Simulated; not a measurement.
**BaTiO3: what the settings do to the optical spectrum**

How far do the settings move the optical read-outs of BaTiO3? The cell comes from an older database entry, whose edges can differ from later determinations, mostly by under a per cent.

Calculated with an electronic-structure code; DFT, PBE, plane-wave PAW, default files, scalar-relativistic, independent-particle optical response without local fields.

The database entry behind the starting cell differs from later determinations by our own check (c/a about 0.6 % short), so it need not match the best structure at ambient conditions.

### 1. The starting structure

It takes space group P4mm (No. 99, tetragonal). The conventional cell has a = 4.000 Å, b = 4.000 Å, c = 4.018 Å, α = 90.00°, β = 90.00°, γ = 90.00°. Nearest to Ba lie 12 O at 2.79 to 2.88 Å. Nearest to Ti lie 6 O at 1.89 to 2.13 Å. Nearest to O lie 2 Ti at 2.00 Å and 4 Ba at 2.79 to 2.88 Å. Nearest to O lie 2 Ti at 1.89 to 2.13 Å and 4 Ba at 2.83 Å. Farther neighbours and most contacts between anions are not listed.

As a file:

```cif
data_structure
_symmetry_space_group_name_H-M 'P 1'
_symmetry_Int_Tables_number 1
_cell_length_a 3.9998
_cell_length_b 3.9998
_cell_length_c 4.0180
_cell_angle_alpha 90.000
_cell_angle_beta 90.000
_cell_angle_gamma 90.000
_cell_volume 64.28
loop_
_atom_site_label
_atom_site_type_symbol
_atom_site_fract_x
_atom_site_fract_y
_atom_site_fract_z
_atom_site_occupancy
Ba1 Ba 0.00000 0.00000 0.00000 1
Ti2 Ti 0.50000 0.50000 0.49000 1
O3 O 0.00000 0.50000 0.51700 1
O4 O 0.50000 0.00000 0.51700 1
O5 O 0.50000 0.50000 0.01900 1
```

### 2. Spectrum

The spectrum is a sum over vertical transitions between filled and empty bands at the fixed density, so many empty bands are needed.

Input file input.yaml:

```yaml
crystal:
  lattice:
    - [3.9998, 0.0, 0.0]
    - [0.0, 3.9998, 0.0]
    - [0.0, 0.0, 4.018]
  atoms:
    - { symbol: Ba, position: [0.0, 0.0, 0.0] }
    - { symbol: Ti, position: [0.5, 0.5, 0.49] }
    - { symbol: O, position: [0.0, 0.5, 0.517] }
    - { symbol: O, position: [0.5, 0.0, 0.517] }
    - { symbol: O, position: [0.5, 0.5, 0.019] }
kpoints:
  mp_grid: { grid: [6, 6, 6] }
scf:
  occupations: { method: fixed }
hamiltonian:
  xc: pbe
  pseudopotentials: { kind: paw }
output:
  optics:
    e_range: [0, 22]
    de: 0.05
    sigma: 0.15
    nscf_kmesh: { grid: [8, 8, 8] }
    bands: { spectra_wanted_up_to: 22 }
```

On the command line:

```
> dft run input.yaml --threads 4 --pin off --max-ram 8192MiB --backend cpu --events-out ev --progress --plain --runs-dir out
```

Numbers of over 12 decimals in the logs are rounded to 6 here.

Log:

```text
[...]
Crystal: 5 atoms, lattice volume = 64.282 Å³
Basis set: ecut = 420 eV, 1237 PW (Γ)
Bands: 25, of which v1, the nominal top of the filled ones, is band 20 counted from 1 (19 counted from 0)
[...]
Space group: P4mm (ITA 99), of the structure as read, at distance tolerance 4.0e-5 Å
k-points: 40 of 216 (time reversal used)
[...]
preconditioner: auto → Resta (q_TF=auto, 2.521 Å⁻¹)  ε∞=5.9  [insulator: Δε(μ)=1.818 eV  Ē_g=11.893 eV  n_scr=18 (ndim 8)  ℏωp=26.2 eV  f_vac=0.000  ε∞_Penn≈5.9]
[...]
SCF 1 converged in 10 iterations: F = -10159.578205 eV  dr2 = 1.73e-12
[...]
SCF converged after 10 iterations
Free energy (F): -10159.578205 eV
[...]
Fermi energy:    10.302115 eV
[...]
(head of the table of spectra)
# eps_inf(xx yy zz) = 6.684999 6.684999 6.465286
# eps_inf_bands = all
# eps_inf_summed_bands(xx yy zz) = 6.617571 6.617571 6.398176
# eps_inf_completed(xx yy zz) = 6.684999 6.684999 6.465286
# k_sum = mesh_cells
# eps2_relative_error = 0.0016
# eps_inf_relative_error = 0.0038
# f_sum_n_eff(xx yy zz) = 27.162007 27.162007 27.181954 of n_electrons = 40.000000
# f_sum_n_eff_momentum_only(xx yy zz) = 23.630711 23.630711 23.615885
# n_bands = 60
# n_bands_set_by = photon_energy
# valid_up_to_ev = 29.789218
# evaluated_top_ev = 90.450000
# all_electron_strengths = true
# band_completion = completed
# lanczos_steps = 7
# wanted_up_to_ev = 22.000000
# change_inside_cells = 0.0007 (estimated)
```

Wall time 42 s (4 threads of Arm Neoverse V2, shared host); peak memory 1.5 GiB.

Numbers from this step:

```
electronic dielectric constant ε∞, mean over x, y and z (by symmetry where fewer were run)                                                          : 6.612
absorption onset, first axis (α over 10⁴ cm⁻¹, or the direct gap if that lies higher)                                                               : 2.093 eV
main peak of Im epsilon, first axis                                                                                                                 : 4.147 eV
photocurrent from vertical transitions in a film 500 nm thick on a perfect mirror (two passes), AM1.5G, no front reflection, all carriers collected : 12.17 mA/cm²
least direct gap on the mesh                                                                                                                        : 2.088 eV
bands summed                                                                                                                                        : 60
spectra valid up to                                                                                                                                 : 29.79 eV
program's estimate of the k-sum error in Im epsilon                                                                                                 : 0.16 %
electrons in the f-sum                                                                                                                              : 27.16
```

The Im ε has structure finer than the step of the table below, so its rows give means over 1 eV, whole bins alone (the curve runs from 0 to 22 eV). Peaks (eV: height): E ∥ x or y 4.2: 9.58, 7.0: 4.70, 8.8: 5.30, 19.0: 5.04; E ∥ z 4.2: 10.1, 8.8: 5.30, 19.0: 4.91.

The Im ε by photon energy; means over each step:

```csv
photon energy (eV),E ∥ x or y,E ∥ z
1,0,0
2,0.481,0.113
3,4.10,2.71
4,8.14,8.37
5,3.89,4.52
6,2.89,3.21
7,4.29,4.48
8,3.99,4.26
9,4.77,4.98
10,4.41,4.33
11,3.39,3.34
12,2.43,2.43
13,1.15,1.16
14,0.777,0.746
15,0.651,0.634
16,1.30,1.25
17,2.09,2.01
18,3.91,3.95
19,4.36,4.30
20,2.23,2.20
21,1.96,1.97
```

### 3. Sum at the mesh points, 8×8×8

How good is the plain sum over mesh points?

input.yaml: that of step 2 with these lines changed.

```diff
@@ -24,2 +24,3 @@
     nscf_kmesh: { grid: [8, 8, 8] }
+    kdotp_interpolation: "off"
     bands: { spectra_wanted_up_to: 22 }
```

Log:

```text
[...]
Crystal: 5 atoms, lattice volume = 64.282 Å³
Basis set: ecut = 420 eV, 1237 PW (Γ)
Bands: 25, of which v1, the nominal top of the filled ones, is band 20 counted from 1 (19 counted from 0)
[...]
k-points: 40 of 216 (time reversal used)
[...]
SCF 1 converged in 10 iterations: F = -10159.578205 eV  dr2 = 1.73e-12
[...]
SCF converged after 10 iterations
Free energy (F): -10159.578205 eV
[...]
Fermi energy:    10.302115 eV
[...]
(head of the table of spectra)
# eps_inf(xx yy zz) = 6.680739 6.680739 6.467430
# eps_inf_bands = all
# eps_inf_summed_bands(xx yy zz) = 6.613311 6.613311 6.400320
# eps_inf_completed(xx yy zz) = 6.680739 6.680739 6.467430
# k_sum = mesh_points (output.optics.kdotp_interpolation: off)
# eps_inf_relative_error = 0.0087
# f_sum_n_eff(xx yy zz) = 27.151754 27.151754 27.177056 of n_electrons = 40.000000
# f_sum_n_eff_momentum_only(xx yy zz) = 23.624099 23.624099 23.613658
# n_bands = 60
# n_bands_set_by = photon_energy
# valid_up_to_ev = 29.796469
# evaluated_top_ev = 90.400000
# all_electron_strengths = true
# band_completion = completed
# lanczos_steps = 7
# wanted_up_to_ev = 22.000000
```

Elapsed: 19 s, on 4 threads; peak memory 0.59 GiB; 74 s of CPU time.

Numbers from this step:

| Property | Result |
| --- | --- |
| electronic dielectric constant ε∞, mean over x, y and z (by symmetry where fewer were run) | 6.610 |
| spectra valid up to | 29.80 eV |
| electrons in the f-sum | 27.15 |

The sum runs over mesh points 0.20 Å⁻¹ apart with no interpolation, so peaks are partly noise of the mesh and static values carry its error.

The Im ε, E ∥ x or y has structure finer than the step of the table below, so its rows give means over 1 eV, whole bins alone (the curve runs from 0 to 22 eV). Peaks (eV: height): base run 4.2: 9.58, 7.0: 4.70, 8.8: 5.30, 19.0: 5.04; sum at the mesh points, 8×8×8 3.5: 7.07, 4.0: 10.4, 7.2: 5.33, 9.1: 5.56, 10.4: 5.18, 18.9: 4.97.

The runs together, line E ∥ x or y. Table of Im ε, E ∥ x or y by photon energy; means over each step:

```csv
photon energy (eV),base run,"sum at the mesh points, 8×8×8"
1,0,0
2,0.481,0.440
3,4.10,4.22
4,8.14,8.07
5,3.89,3.90
6,2.89,2.92
7,4.29,4.33
8,3.99,3.89
9,4.77,4.76
10,4.41,4.41
11,3.39,3.36
12,2.43,2.46
13,1.15,1.13
14,0.777,0.804
15,0.651,0.632
16,1.30,1.32
17,2.09,2.06
18,3.91,3.94
19,4.36,4.23
20,2.23,2.38
21,1.96,1.93
```

ε∞ stays at 6.61 and the least direct gap stays at 2.09 eV, in 46 % of the base run's time.

### 4. Norm-conserving files

The geometry of step 2 again, with the potentials and the cutoff changed.

Another family of potentials for the same physics.

This step: DFT, PBE, plane waves, norm-conserving files, scalar-relativistic, independent-particle optical response without local fields.

input.yaml: that of step 3 with these lines changed.

```diff
@@ -17,3 +17,3 @@
   xc: pbe
-  pseudopotentials: { kind: paw }
+  pseudopotentials: { kind: nc }
 output:
@@ -24,3 +24,2 @@
     nscf_kmesh: { grid: [8, 8, 8] }
-    kdotp_interpolation: "off"
     bands: { spectra_wanted_up_to: 22 }
```

The cutoff isn't typed and follows the default for these files.

Log:

```text
[...]
Crystal: 5 atoms, lattice volume = 64.282 Å³
Basis set: ecut = 1240 eV, 6395 PW (Γ)
Bands: 25, of which v1, the nominal top of the filled ones, is band 20 counted from 1 (19 counted from 0)
[...]
k-points: 40 of 216 (time reversal used)
[...]
SCF 1 converged in 9 iterations: F = -3780.665245 eV  dr2 = 5.07e-8
[...]
SCF converged after 9 iterations
Free energy (F): -3780.665245 eV
[...]
Fermi energy:    10.333130 eV
[...]
(head of the table of spectra)
# eps_inf(xx yy zz) = 6.690168 6.690168 6.471193
# eps_inf_bands = all
# eps_inf_summed_bands(xx yy zz) = 6.627440 6.627440 6.408859
# eps_inf_completed(xx yy zz) = 6.690168 6.690168 6.471193
# k_sum = mesh_cells
# eps2_relative_error = 0.0018
# eps_inf_relative_error = 0.0039
# f_sum_n_eff(xx yy zz) = 27.772183 27.772183 27.798404 of n_electrons = 40.000000
# f_sum_n_eff_momentum_only(xx yy zz) = 33.633416 33.633416 33.666694
# n_bands = 61
# n_bands_set_by = photon_energy
# valid_up_to_ev = 30.906287
# evaluated_top_ev = 91.050000
# band_completion = completed
# lanczos_steps = 12
# wanted_up_to_ev = 22.000000
# change_inside_cells = 0.0007 (estimated)
```

Elapsed: 2.2 min, on 4 threads; peak memory 2.3 GiB.

Numbers from this step:

| Quantity | Value |
| --- | --- |
| electronic dielectric constant ε∞, mean over x, y and z (by symmetry where fewer were run) | 6.617 |
| absorption onset, first axis (α over 10⁴ cm⁻¹, or the direct gap if that lies higher) | 2.097 eV |
| main peak of Im epsilon, first axis | 4.154 eV |
| photocurrent from vertical transitions in a film 500 nm thick on a perfect mirror (two passes), AM1.5G, no front reflection, all carriers collected | 12.10 mA/cm² |
| least direct gap on the mesh | 2.091 eV |
| bands summed | 61 |
| spectra valid up to | 30.91 eV |
| program's estimate of the k-sum error in Im epsilon | 0.18 % |
| electrons in the f-sum | 27.77 |

The runs together, line E ∥ x or y. Im ε, E ∥ x or y against photon energy; read off at these points:

| photon energy (eV) | base run | norm-conserving files |
| --- | --- | --- |
| 1.50 | 0 | 0 |
| 2.00 | 0.0896 | 0.0844 |
| 2.50 | 2.17 | 2.14 |
| 3.00 | 4.06 | 4.05 |
| 3.50 | 6.14 | 6.12 |
| 4.00 | 9.02 | 8.94 |
| 4.15 | 9.58 | 9.56 |
| 4.50 | 6.53 | 6.60 |
| 5.00 | 3.83 | 3.83 |
| 5.50 | 2.85 | 2.84 |
| 6.00 | 2.75 | 2.74 |
| 6.50 | 3.76 | 3.71 |
| 7.00 | 4.63 | 4.67 |
| 7.50 | 3.96 | 4.01 |
| 8.00 | 3.75 | 3.74 |
| 8.50 | 4.94 | 4.92 |
| 8.85 | 5.30 | 5.30 |
| 9.00 | 5.04 | 5.05 |
| 9.50 | 3.99 | 4.01 |
| 10.00 | 4.64 | 4.65 |
| 10.50 | 4.44 | 4.48 |
| 11.00 | 3.55 | 3.57 |
| 11.50 | 2.83 | 2.90 |
| 12.00 | 2.64 | 2.62 |
| 12.50 | 1.40 | 1.37 |
| 13.00 | 1.16 | 1.15 |
| 13.50 | 1.03 | 1.05 |
| 14.00 | 0.803 | 0.782 |
| 14.50 | 0.409 | 0.390 |
| 15.00 | 0.493 | 0.475 |
| 15.50 | 1.32 | 1.35 |
| 16.00 | 1.18 | 1.19 |
| 16.50 | 1.35 | 1.38 |
| 17.00 | 2.12 | 2.17 |
| 17.50 | 2.83 | 2.88 |
| 18.00 | 3.92 | 4.01 |
| 18.50 | 4.62 | 4.76 |
| 19.00 | 5.04 | 5.20 |
| 19.50 | 3.01 | 3.08 |
| 20.00 | 2.22 | 2.22 |
| 20.50 | 1.85 | 1.89 |
| 21.00 | 2.02 | 2.07 |
| 21.50 | 1.69 | 1.69 |
| 22.00 | 1.30 | 1.30 |

ε∞ hardly moves (6.612 to 6.617), the least direct gap stays at 2.09 eV, the onset goes from 2.09 to 2.10 eV and the main peak stays at 4.15 eV, at 3.1 times the base run's time.

### 5. All-electron LAPW

The same functional with all electrons and no frozen core.

This step: DFT, PBE, all-electron LAPW, scalar-relativistic, independent-particle optical response without local fields.

input.yaml: that of step 4 with these lines changed.

```diff
@@ -17,3 +17,3 @@
   xc: pbe
-  pseudopotentials: { kind: nc }
+  pseudopotentials: { kind: all_electron, lapw: {} }
 output:
```

Log:

```text
[...]
Crystal: 5 atoms, lattice volume = 64.282 Å³
Basis set: ecut = 500.578625 eV, 1647 PW (Γ), exchange–correlation at level 2
Bands: 44, of which v1, the nominal top of the filled ones, is band 36 counted from 1 (35 counted from 0)
[...]
k-points: 40 of 216 (time reversal used)
[...]
SCF 1 converged in 15 iterations: F = -250758.818640 eV  dr2 = 2.00e-12
[...]
SCF converged after 15 iterations
Free energy (F): -250758.818640 eV
[...]
Fermi energy:    12.249226 eV
[...]
(head of the table of spectra)
# eps_inf(xx yy zz) = 6.660201 6.660201 6.446425
# eps_inf_bands = summed_not_served
# eps_inf_summed_bands(xx yy zz) = 6.660201 6.660201 6.446425
# eps_inf_relative_error = 0.0086
# f_sum_n_eff(xx yy zz) = 39.680712 39.680712 39.728775 of n_electrons = 72.000000
# n_bands = 82
# n_bands_set_by = photon_energy
# valid_up_to_ev = 32.915907
# loss_band_truncation_warned_of = loss_summed_bands_xx loss_summed_bands_yy loss_summed_bands_zz
# evaluated_top_ev = 475.600000
```

Run time: 1.8 min. Hardware: 4 threads; peak memory 1.2 GiB; 6.9 min of CPU time.

Numbers from this step:

```
electronic dielectric constant ε∞, mean over x, y and z (by symmetry where fewer were run) : 6.589
least direct gap on the mesh                                                               : 2.083 eV
bands summed                                                                               : 82
spectra valid up to                                                                        : 32.92 eV
electrons in the f-sum                                                                     : 39.68
```

The sum runs over mesh points 0.20 Å⁻¹ apart with no interpolation, so peaks are partly noise of the mesh and static values carry its error.

The runs together, line E ∥ x or y. Table of Im ε, E ∥ x or y by photon energy; read off at these points:

| photon energy (eV) | base run | all-electron LAPW |
| --- | --- | --- |
| 1.50 | 0 | 0 |
| 2.00 | 0.0896 | 0.253 |
| 2.50 | 2.17 | 1.84 |
| 3.00 | 4.06 | 4.57 |
| 3.50 | 6.14 | 7.08 |
| 4.00 | 9.02 | 10.2 |
| 4.15 | 9.58 | 10.0 |
| 4.50 | 6.53 | 6.40 |
| 5.00 | 3.83 | 4.13 |
| 5.50 | 2.85 | 2.63 |
| 6.00 | 2.75 | 3.46 |
| 6.50 | 3.76 | 2.54 |
| 7.00 | 4.63 | 4.60 |
| 7.50 | 3.96 | 3.97 |
| 8.00 | 3.75 | 3.24 |
| 8.50 | 4.94 | 5.24 |
| 8.85 | 5.30 | 4.53 |
| 9.00 | 5.04 | 5.36 |
| 9.10 | 4.79 | 5.56 |
| 9.50 | 3.99 | 3.82 |
| 10.00 | 4.64 | 4.25 |
| 10.50 | 4.44 | 5.10 |
| 11.00 | 3.55 | 3.10 |
| 11.50 | 2.83 | 2.90 |
| 12.00 | 2.64 | 2.27 |
| 12.50 | 1.40 | 1.43 |
| 13.00 | 1.16 | 1.18 |
| 13.50 | 1.03 | 1.03 |
| 14.00 | 0.803 | 0.792 |
| 14.50 | 0.409 | 0.358 |
| 15.00 | 0.493 | 0.505 |
| 15.50 | 1.32 | 1.37 |
| 16.00 | 1.18 | 1.43 |
| 16.50 | 1.35 | 1.28 |
| 17.00 | 2.12 | 2.15 |
| 17.50 | 2.83 | 2.51 |
| 18.00 | 3.92 | 4.08 |
| 18.50 | 4.62 | 4.58 |
| 19.00 | 5.04 | 4.98 |
| 19.50 | 3.01 | 3.05 |
| 20.00 | 2.22 | 2.25 |
| 20.50 | 1.85 | 1.68 |
| 21.00 | 2.02 | 1.96 |
| 21.50 | 1.69 | 1.83 |
| 22.00 | 1.30 | 1.21 |

ε∞ goes from 6.61 to 6.59 and the least direct gap hardly moves (2.088 to 2.083 eV), at 2.5 times the base run's time. This run lacks the estimate for the higher bands; the summed bands alone gave 6.54 in the other. Part of this change is the error of a sum at mesh points without interpolation, not the method.

### 6. Runs side by side

Times are for 4 threads of Arm Neoverse V2, shared host. The series side by side:

```
no.                                              run  electronic dielectric constant ε∞, mean over x, y and z (by symmetry where fewer were run)  least direct gap on the mesh (eV)     time  memory (GiB)
  1                                         spectrum                                                                                       6.612                              2.088     42 s           1.5
  2  sum at the mesh points, 8×8×8 (k not converged)                                                                                       6.610                              2.088     19 s          0.59
  3                            norm-conserving files                                                                                       6.617                              2.091  2.2 min           2.3
  4              all-electron LAPW (k not converged)                                                                                       6.589                              2.083  1.8 min           1.2
```

### 7. What came out

* electronic dielectric constant ε∞, mean over x, y and z (by symmetry where fewer were run) (independent particles): 6.61
* absorption onset, first axis (α over 10⁴ cm⁻¹, or the direct gap if that lies higher): 2.09 eV
* main peak of Im epsilon, first axis: 4.15 eV
* photocurrent from vertical transitions in a film 500 nm thick on a perfect mirror (two passes), AM1.5G, no front reflection, all carriers collected: 12.2 mA/cm²

What this shows: ε∞ changes by under 1 % in “all-electron LAPW, against the summed bands alone”, “norm-conserving files” and “sum at the mesh points, 8×8×8”. Absorption passes 10⁴ cm⁻¹ from the direct gap on, 2.09 eV, inside the visible range. Excitons and phonon-assisted transitions are missing, and so are local fields; PBE gaps are as a rule too small, which pulls the onset down and ε∞ up. In the base run ε includes the program's bounded estimate of what the bands above those summed add. Spin-orbit coupling is left out although heavy atoms are present.

[Logs are printed without paths, hosts, clocks, repeated set-up lines and the standing remarks that a program may print on its own settings, such as how far it seeks lower states.]

[Hosts, paths, dates, database ids (printed as entryN), source tags and the programs' standing remarks are cut or masked in the printed files.]
